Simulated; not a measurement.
# The antisite C_Si (site 1) in SiC (P6_3mc) at charge +2

Wanted: the geometry of C_Si (site 1) at charge +2 in SiC (P6_3mc), and the states that it brings. We take a cell of 108 host atoms with 1 Si taken out and 1 C put in.

Main program and level: unnamed code; plane-wave PAW DFT, r2SCAN; relaxation and single points of a defect supercell at fixed charge in a uniform background.

**1. The starting structure**

The cell holds 108 atoms: 53 Si and 55 C. Cell: a = 9.236 Å, b = 9.236 Å, c = 15.108 Å, α = 90.0°, β = 90.0°, γ = 120.0°. It derives from SiC (space group P6_3mc). Nearest the centre at fractional (0.667, 0.667, 0.500): C101 at 0.00 Å, C71 at 1.89 Å, C107 at 1.89 Å, C59 at 1.89 Å, C104 at 1.89 Å, Si77 at 3.08 Å, Si53 at 3.08 Å, Si5 at 3.08 Å. The cell carries charge +2.

The host's dielectric constants go in as inputs: (7.09, 7.09, 7.35) for the electrons alone, (10.43, 10.43, 10.95) with the ions, computed on the host (DFPT, PBEsol, on the r2SCAN cell), and a cell off the functional's own equilibrium shifts the ionic part.

The cell's shortest repeat is 9.2 Å.

**2. Geometry, r2SCAN**

Random displacements of about 0.05 Å break the site symmetry at the start, so that the relaxation can reach a distorted minimum if there is one. Forces are taken at one point at (¼, ¼, ¼). The cell holds 2 electrons fewer than the neutral one, with a uniform background that keeps it neutral on the whole.

Contents of qp2.relax/input.yaml:

```yaml
crystal:
  lattice:
    - [3.07866498, 0.0, 0.0]
    - [-1.53933249, 2.66620208, 0.0]
    - [0.0, 0.0, 15.1078644]
  atoms:
    - { symbol: Si, position: [0.33333333, 0.66666667, 0.8329854] }
    - { symbol: Si, position: [0.66666667, 0.33333333, 0.3329854] }
    - { symbol: Si, position: [0.66666667, 0.33333333, 0.66650102] }
    - { symbol: Si, position: [0.33333333, 0.66666667, 0.16650102] }
    - { symbol: Si, position: [0.0, 0.0, 0.49972248] }
    - { symbol: Si, position: [0.0, 0.0, 0.99972248] }
    - { symbol: C, position: [0.0, 0.0, 0.87436694] }
    - { symbol: C, position: [0.0, 0.0, 0.37436694] }
    - { symbol: C, position: [0.33333333, 0.66666667, 0.70799668] }
    - { symbol: C, position: [0.66666667, 0.33333333, 0.20799668] }
    - { symbol: C, position: [0.66666667, 0.33333333, 0.54152848] }
    - { symbol: C, position: [0.33333333, 0.66666667, 0.04152848] }
  supercell: [3, 3, 1]
  defects: [{ substitution: { at: 100, symbol: C } }]
total_charge: 2
basis:
  ecutwfc: 500
  xc_grid: 2
hamiltonian:
  xc: r2scan
  pseudopotentials: { kind: paw, paw: { folder: soft_1 } }
kpoints:
  mp_grid: { grid: [1, 1, 1], shift: [0.25, 0.25, 0.25] }
scf:
  occupations: { method: fixed }
  max_iter: 60
output:
  forces: true
  charged_corrections:
    epsilon: [7.09, 7.09, 7.35]
    static_epsilon: [10.43, 10.43, 10.95]
relax:
  f_tol: 0.02
  max_steps: 80
  random_displacement: { amplitude: 0.05, seed: 2838 }
checkpoint:
  write: "../qp2.relax.run"
  compress: false
  write_wavefunctions: true
  write_every: 100000
```

Launch:

```console
$ dft run input.yaml --threads 4 --pin off --max-ram 15073MiB --backend cpu --events-out ev --progress --plain --runs-dir out
```

Numbers of over 12 decimals in the logs are rounded to 6 here.

Log:

```text
[... repeated set-up lines and file paths are left out, and long positions are rounded to six places ...]
Engine: dft, aarch64-unknown-linux-gnu
Pseudopotentials: kind: paw
Pseudopotential: Si, paw, valence charge 4, recommended cutoff 500 eV (meta_gga), soft_1/Si.paw
Pseudopotential: C, paw, valence charge 4, recommended cutoff 500 eV (meta_gga), soft_1/C.paw
Functional definition: r2SCAN
  parameter k0 = 0.174
  parameter k1 = 0.065
  parameter a1 = 4.9479
  exchange = r2scan_x(k0 = k0, k1 = k1, a1 = a1)
  correlation = r2scan_c
Crystal: 108 atoms, lattice volume = 1116.095 Å³
Basis set: ecut = 500 eV, 28399 PW (Γ), exchange–correlation on 144×144×240 points (8 copies of the dense FFT grid, shifted against one another)
Bands: 323, of which v1, the nominal top of the filled ones, is band 215 counted from 1 (214 counted from 0)
Symmetry: 1 space group operations
k-points: 1
Non-local potential: Si, projectors of the file, l = 0: 2, l = 1: 2, l = 2: 1
Non-local potential: C, projectors of the file, l = 0: 2, l = 1: 2, l = 2: 1
PAW form: soft (Blöchl's): semilocal exchange-correlation on the pseudo side does not see the compensation charge
PAW frozen core: Si, regenerated for the run's functional (the file was generated under x = pbe(κ = 0.804, μ = 0.219515), c = pbe(β = 0.066725))
PAW frozen core: C, regenerated for the run's functional (the file was generated under x = pbe(κ = 0.804, μ = 0.219515), c = pbe(β = 0.066725))
PAW one-centre angular grid: Si, 302 points (default); XC on 160 Gauss nodes
PAW one-centre angular grid: C, 302 points (default); XC on 219 of its mesh's 2255 points in the sphere
Initial density: superposition of atomic densities (chi_scale 0.1, normalization cell, long waves kept (reshape's long-wave potential 0.28 eV rms))
Initial wavefunctions: pseudopotential atomic-orbital guess
Functional: x = r2scan, c = r2scan; τ floored in thin density (d = 2e-4 eV/Å³)
SCF iter   1: F=—  HF=-47818.748167 eV  |F-HF|=—  |Δ(HF+E_count)|=         —  Δρ=1.34e-1  dr2=2.59e2  dr2_τ=2.71e1  ethr=3.10e-3  ⟨swp⟩=5.0  Hψ=1105  notcnv=0  defer=105
preconditioner: auto → Resta (q_TF=auto, 2.327 Å⁻¹)  ε∞=3.9  [insulator: Δε(μ)=0.263 eV  Ē_g=13.583 eV  n_scr=244 (ndim 8)  ℏωp=23.0 eV  f_vac=0.000  ε∞_Penn≈3.9]
SCF iter   2: F=—  HF=-47756.714666 eV  |F-HF|=—  |Δ(HF+E_count)|=    6.20e1  Δρ=4.99e-2  dr2=2.87e1  dr2_τ=3.31e0  ethr=3.10e-3  ⟨swp⟩=4.0  Hψ=677  notcnv=0  defer=102
SCF iter   3: F=—  HF=-47758.355843 eV  |F-HF|=—  |Δ(HF+E_count)|=    1.64e0  Δρ=2.22e-2  dr2=8.78e0  dr2_τ=3.08e-1  ethr=3.10e-3  ⟨swp⟩=3.0  Hψ=766  notcnv=0  defer=103
SCF iter   4: F=—  HF=-47758.409798 eV  |F-HF|=—  |Δ(HF+E_count)|=   5.40e-2  Δρ=1.05e-2  dr2=2.05e0  dr2_τ=6.00e-2  ethr=2.04e-3  ⟨swp⟩=3.0  Hψ=300  notcnv=0  defer=105
SCF iter   5: F=—  HF=-47758.446865 eV  |F-HF|=—  |Δ(HF+E_count)|=   3.71e-2  Δρ=3.64e-3  dr2=2.70e-1  dr2_τ=1.61e-2  ethr=4.76e-4  ⟨swp⟩=2.0  Hψ=333  notcnv=0  defer=106
SCF iter   6: F=—  HF=-47758.429551 eV  |F-HF|=—  |Δ(HF+E_count)|=   1.73e-2  Δρ=1.02e-3  dr2=1.33e-2  dr2_τ=6.53e-4  ethr=6.28e-5  ⟨swp⟩=3.0  Hψ=386  notcnv=0  defer=106
SCF iter   7: F=—  HF=-47758.431316 eV  |F-HF|=—  |Δ(HF+E_count)|=   1.76e-3  Δρ=4.06e-4  dr2=3.57e-3  dr2_τ=1.62e-4  ethr=3.08e-6  ⟨swp⟩=3.0  Hψ=392  notcnv=0  defer=106
SCF iter   8: F=—  HF=-47758.431045 eV  |F-HF|=—  |Δ(HF+E_count)|=   2.71e-4  Δρ=1.17e-4  dr2=2.54e-4  dr2_τ=1.77e-5  ethr=8.31e-7  ⟨swp⟩=3.0  Hψ=525  notcnv=0  defer=106
SCF iter   9: F=—  HF=-47758.431045 eV  |F-HF|=—  |Δ(HF+E_count)|=   8.62e-7  Δρ=4.37e-5  dr2=2.36e-5  dr2_τ=2.03e-6  ethr=5.92e-8  ⟨swp⟩=2.0  Hψ=383  notcnv=0  defer=106
SCF iter  10: F=-47758.431049 eV  HF=-47758.431049 eV  |F-HF|=1.11e-7  |Δ(HF+E_count)|=   3.25e-6  Δρ=1.44e-5  dr2=2.30e-6  dr2_τ=1.52e-7  ethr=2.33e-9  ⟨swp⟩=4.0  Hψ=944  notcnv=0
SCF 1 converged in 10 iterations: F = -47758.431049 eV  dr2 = 2.30e-6
  greatest PAW one-centre occupation: 0.669 electrons in one spin orbital (limit 2), on the C atom at site 22 (counted from 0), in its partial waves of l = 0
relax step   1: F+E_penalty+E_count = -47758.43104862 eV  Δ(F+E_penalty+E_count) = +0.000e0 eV  max|allowed force component| = 2.957e0 eV/Å  Δτ_max = 0.0000 Å  (10 SCF iters, dr2 threshold 1.00e-5 eV, accepted)
[... the SCF cycles and remarks between the steps are left out from here to the last step ...]
relax step   2: F+E_penalty+E_count = -47761.87446091 eV  Δ(F+E_penalty+E_count) = -3.443e0 eV  max|allowed force component| = 1.816e0 eV/Å  Δτ_max = 0.1554 Å  (6 SCF iters, dr2 threshold 1.00e-4 eV, accepted)
relax step   3: F+E_penalty+E_count = -47762.99646682 eV  Δ(F+E_penalty+E_count) = -1.122e0 eV  max|allowed force component| = 2.171e-1 eV/Å  Δτ_max = 0.1112 Å  (7 SCF iters, dr2 threshold 1.00e-4 eV, accepted)
relax step   4: F+E_penalty+E_count = -47763.00205309 eV  Δ(F+E_penalty+E_count) = -5.586e-3 eV  max|allowed force component| = 1.751e-1 eV/Å  Δτ_max = 0.0166 Å  (6 SCF iters, dr2 threshold 2.95e-6 eV, accepted)
relax step   5: F+E_penalty+E_count = -47763.00625184 eV  Δ(F+E_penalty+E_count) = -4.199e-3 eV  max|allowed force component| = 1.918e-2 eV/Å  Δτ_max = 0.0126 Å  (6 SCF iters, dr2 threshold 1.92e-6 eV, accepted)
iter 1 solved again at ethr=4.70e-11 eV; its pass at ethr=3.10e-3 eV (dr2=2.02e-7 eV) is discarded
SCF iter   1: F=—  HF=-47763.006252 eV  |F-HF|=—  |Δ(HF+E_count)|=         —  Δρ=3.91e-6  dr2=2.02e-7  dr2_τ=1.56e-8  ethr=4.70e-11  ⟨swp⟩=1.0  Hψ=728  notcnv=0  defer=102
SCF iter   2: F=-47763.006252 eV  HF=-47763.006252 eV  |F-HF|=2.52e-8  |Δ(HF+E_count)|=   2.60e-8  Δρ=2.14e-6  dr2=3.86e-8  dr2_τ=2.03e-9  ethr=2.33e-11  ⟨swp⟩=2.0  Hψ=924  notcnv=0
SCF 6 converged in 2 iterations: F = -47763.006252 eV  dr2 = 3.86e-8
relax step   6: F+E_penalty+E_count = -47763.00625192 eV  Δ(F+E_penalty+E_count) = -8.545e-8 eV  max|allowed force component| = 1.910e-2 eV/Å  Δτ_max = 0.0000 Å  (2 SCF iters, accepted)
NSCF: frozen V_eff on 1 k-points
the band table was solved once a step of the walk had ended and its energy, with any forces and stress, was formed, with the checks that follow a solve (1721 applications of the Hamiltonian). They found nothing against the state; [...]
iter 1 solved again at ethr=8.99e-12 eV; its pass at ethr=3.10e-3 eV (dr2=3.87e-8 eV) is discarded
SCF iter   1: F=—  HF=-47763.006252 eV  |F-HF|=—  |Δ(HF+E_count)|=         —  Δρ=2.14e-6  dr2=3.86e-8  dr2_τ=2.03e-9  ethr=8.99e-12  ⟨swp⟩=1.0  Hψ=898  notcnv=0
SCF iter   2: F=-47763.006252 eV  HF=-47763.006252 eV  |F-HF|=1.19e-8  |Δ(HF+E_count)|=   1.91e-8  Δρ=1.36e-6  dr2=1.49e-8  dr2_τ=3.35e-10  ethr=8.99e-12  ⟨swp⟩=3.0  Hψ=703  notcnv=0
SCF 7 converged in 2 iterations: F = -47763.006252 eV  dr2 = 1.49e-8
NSCF: frozen V_eff on 1 k-points
the band table was solved once a step of the walk had ended and its energy, with any forces and stress, was formed, with the checks that follow a solve (1045 applications of the Hamiltonian). They found nothing against the state; [...]
SCF converged after 2 iterations
Free energy (F): -47763.006252 eV
Harris-Foulkes:  -47763.006252 eV  (|F-HF|=1.19e-8)
Internal energy: -47763.006252 eV  (E = F + TS)
E sigma→0 (E₀):  -47763.006252 eV
Fermi energy:    8.923233 eV
--- Per-component energies (eV) ---
  E_band       = 1310.378711
  E_kinetic    = 7178.435319
  E_local      = -5217.006322  (includes V_loc(G=0)·N_el)
  E_nonlocal   = 2372.620469
  E_hartree    = 1755.416357
  E_xc         = -5435.777550
  E_vxc        = -6324.977607  (∫ρ·V_xc dr)
  E_paw        = -33052.064686  (= ΣΔE_a)
  E_vpaw       = -504.752872  (= ΣTr[D̂ρ^β])
  E_aug_tail   = 0.000794  (compensation charges beyond the density's cutoff)
  E_vtau       = 295.226120  (kinetic-family band-sum trace: ∫τ·v_τ [+ j·A + Jᵃ·Aᵃ] dr)
  E_ewald      = -15359.217115
  E_core_change = -5.413518  (= ΣΔE_core)
  E_smearing   = -0.000000  (= −TS)
  E_closure    = 0.000000  (closes the sum)
  E_deformation_potential = 35.931450  (in the stress; not in F)
  Σ components = -47763.006252   (vs F -47763.006252, Δ=0.00e0)
--- Forces (eV/Å), atoms counted from 1 ---
  atom   1  Si     0.00000235     0.00028934     0.00111893
  atom   2  Si     0.00045813    -0.00254377     0.00021174
  [... 2 atoms left out ...]
  atom   5  Si    -0.00250714     0.01147928    -0.00540095
  [... 47 atoms left out ...]
  atom  53  Si    -0.00862555    -0.00365623    -0.00591721
  [... 5 atoms left out ...]
  atom  59  C      0.00795579     0.00213308     0.00241475
  [... 5 atoms left out ...]
  atom  65  Si    -0.00523958     0.00013773    -0.00590384
  [... 5 atoms left out ...]
  atom  71  C     -0.01910501     0.01752923     0.01022731
  [... 5 atoms left out ...]
  atom  77  Si    -0.00581300     0.00431199    -0.00215347
  [... 11 atoms left out ...]
  atom  89  Si     0.00347409    -0.01153039    -0.00284333
  [... 11 atoms left out ...]
  atom 101  C      0.00939940    -0.00382413    -0.00153522
  [... 2 atoms left out ...]
  atom 104  C      0.00210674    -0.00066730     0.01000242
  [... 2 atoms left out ...]
  atom 107  C     -0.00951105    -0.01098178    -0.00800924
  [... 1 atom left out ...]
  max |Σ_I F_I| component: 4.75e-2 eV/Å
--- Charged-cell corrections in eV (Makov–Payne, q = +2.000 e, ε = [10.430, 10.430, 10.950]) ---
  F (periodic)     = -47763.006252  (uncorrected; the corrections below are reported, never added to it)
  E_corr1          = +0.666091  (monopole, q²α_M/2ε̄L, of the cell on which ε is isotropic)
  F Makov-Payne    = -47762.340161  (F + E_corr1; no measured alignment; for a localised charge, not one spread in a band: unchecked)
  no potential alignment in this run, which stands beside a crystal: run the host's input off dft write-host-input, and read the two finished runs by dft place-levels (neither reads a slab, a wire or a sheet, whose cell leaves a vacuum)
--- Band table (eV) ---
  k-point 0: bands = ["-6.7020", "-6.3407", "-6.1178", "-5.9891", [... 315 left out ...] "17.9712", "17.9859", "18.0104", "18.0340"]
--- Relaxed structure (6 steps of the walk, 6 accepted, 0 SCFs on fresh bases) ---
  F+E_penalty+E_count = -47763.00625192 eV   max|allowed force component| = 1.910e-2 eV/Å
  atoms:
    - { symbol: Si, position: [0.112620, 0.220756, 0.833016] }
    - { symbol: Si, position: [0.220675, 0.112720, 0.333404] }
    [... 2 atoms left out ...]
    - { symbol: Si, position: [-0.006291, -0.001995, 0.499235] }
    [... 47 atoms left out ...]
    - { symbol: Si, position: [0.334707, 0.338882, 0.499109] }
    [... 5 atoms left out ...]
    - { symbol: C, position: [0.566256, 0.468999, 0.536855] }
    [... 5 atoms left out ...]
    - { symbol: Si, position: [0.334771, 0.665351, 0.499162] }
    [... 5 atoms left out ...]
    - { symbol: C, position: [0.565675, 0.767032, 0.536834] }
    [... 5 atoms left out ...]
    - { symbol: Si, position: [0.667255, -0.002140, 0.499218] }
    [... 11 atoms left out ...]
    - { symbol: Si, position: [0.667485, 0.338983, 0.499241] }
    [... 11 atoms left out ...]
    - { symbol: C, position: [0.665402, 0.667303, 0.500777] }
    [... 2 atoms left out ...]
    - { symbol: C, position: [0.665074, 0.668031, 0.387552] }
    [... 2 atoms left out ...]
    - { symbol: C, position: [0.863496, 0.766385, 0.536883] }
    [... 1 atom left out ...]
```

Elapsed: 2.8 min, on 4 threads of Arm Neoverse V2, shared host; peak memory 3 GiB; 11 min of CPU time.

Relaxation path:

```tsv
step	energy less that of the first step (eV)	largest force component (eV/Å)
1	0.0000	2.9572
2	-3.4434	1.8164
3	-4.5654	0.2171
4	-4.5710	0.1751
5	-4.5752	0.0192
6	-4.5752	0.0191
```

The atoms that moved most (Å, from the sites as typed, ahead of the random displacement):

```tsv
atom	dx	dy	dz	length
C107	-0.182	-0.089	-0.070	0.214
C59	-0.014	0.198	-0.070	0.211
C104	-0.021	0.013	0.200	0.201
C71	0.143	-0.084	-0.070	0.181
Si50	-0.020	0.030	0.057	0.067
Si98	-0.035	0.004	0.057	0.067
Si62	-0.005	0.003	0.056	0.056
Si29	-0.051	-0.010	-0.006	0.053
```

The largest force component ends at 0.0191 eV/Å, within the tolerance of 0.02 eV/Å. The energy fell by 4.58 eV, counted from the randomly displaced start.

Neighbours of C101 at the end:

```tsv
atom	distance (Å)
C107	1.676
C59	1.677
C71	1.686
C104	1.711
Si63	3.015
Si51	3.030
Si99	3.032
Si50	3.037
Si98	3.038
Si29	3.042
Si89	3.042
Si5	3.043
Si53	3.044
Si77	3.045
Si65	3.045
Si62	3.045
```

Among the atoms that came to bonding distance: C59–C101 1.68 Å (from 1.89); C71–C101 1.69 Å (from 1.89); C104–C101 1.71 Å (from 1.89).

(Continued in part 2 of 2.)

[Logs are printed without paths, hosts, clocks, repeated set-up lines and the standing remarks that a program may print on its own settings, such as how far it seeks lower states.]

[Hosts, paths, dates, database ids (printed as entryN), source tags and the programs' standing remarks are cut or masked in the printed files.]

[A defect's name tells the site on which it was built; relaxed atoms can leave that site.]

[For some hosts the program warned that the k-mesh of the response run may be too coarse for force constants and the static dielectric constant; such warnings are not shown here.]
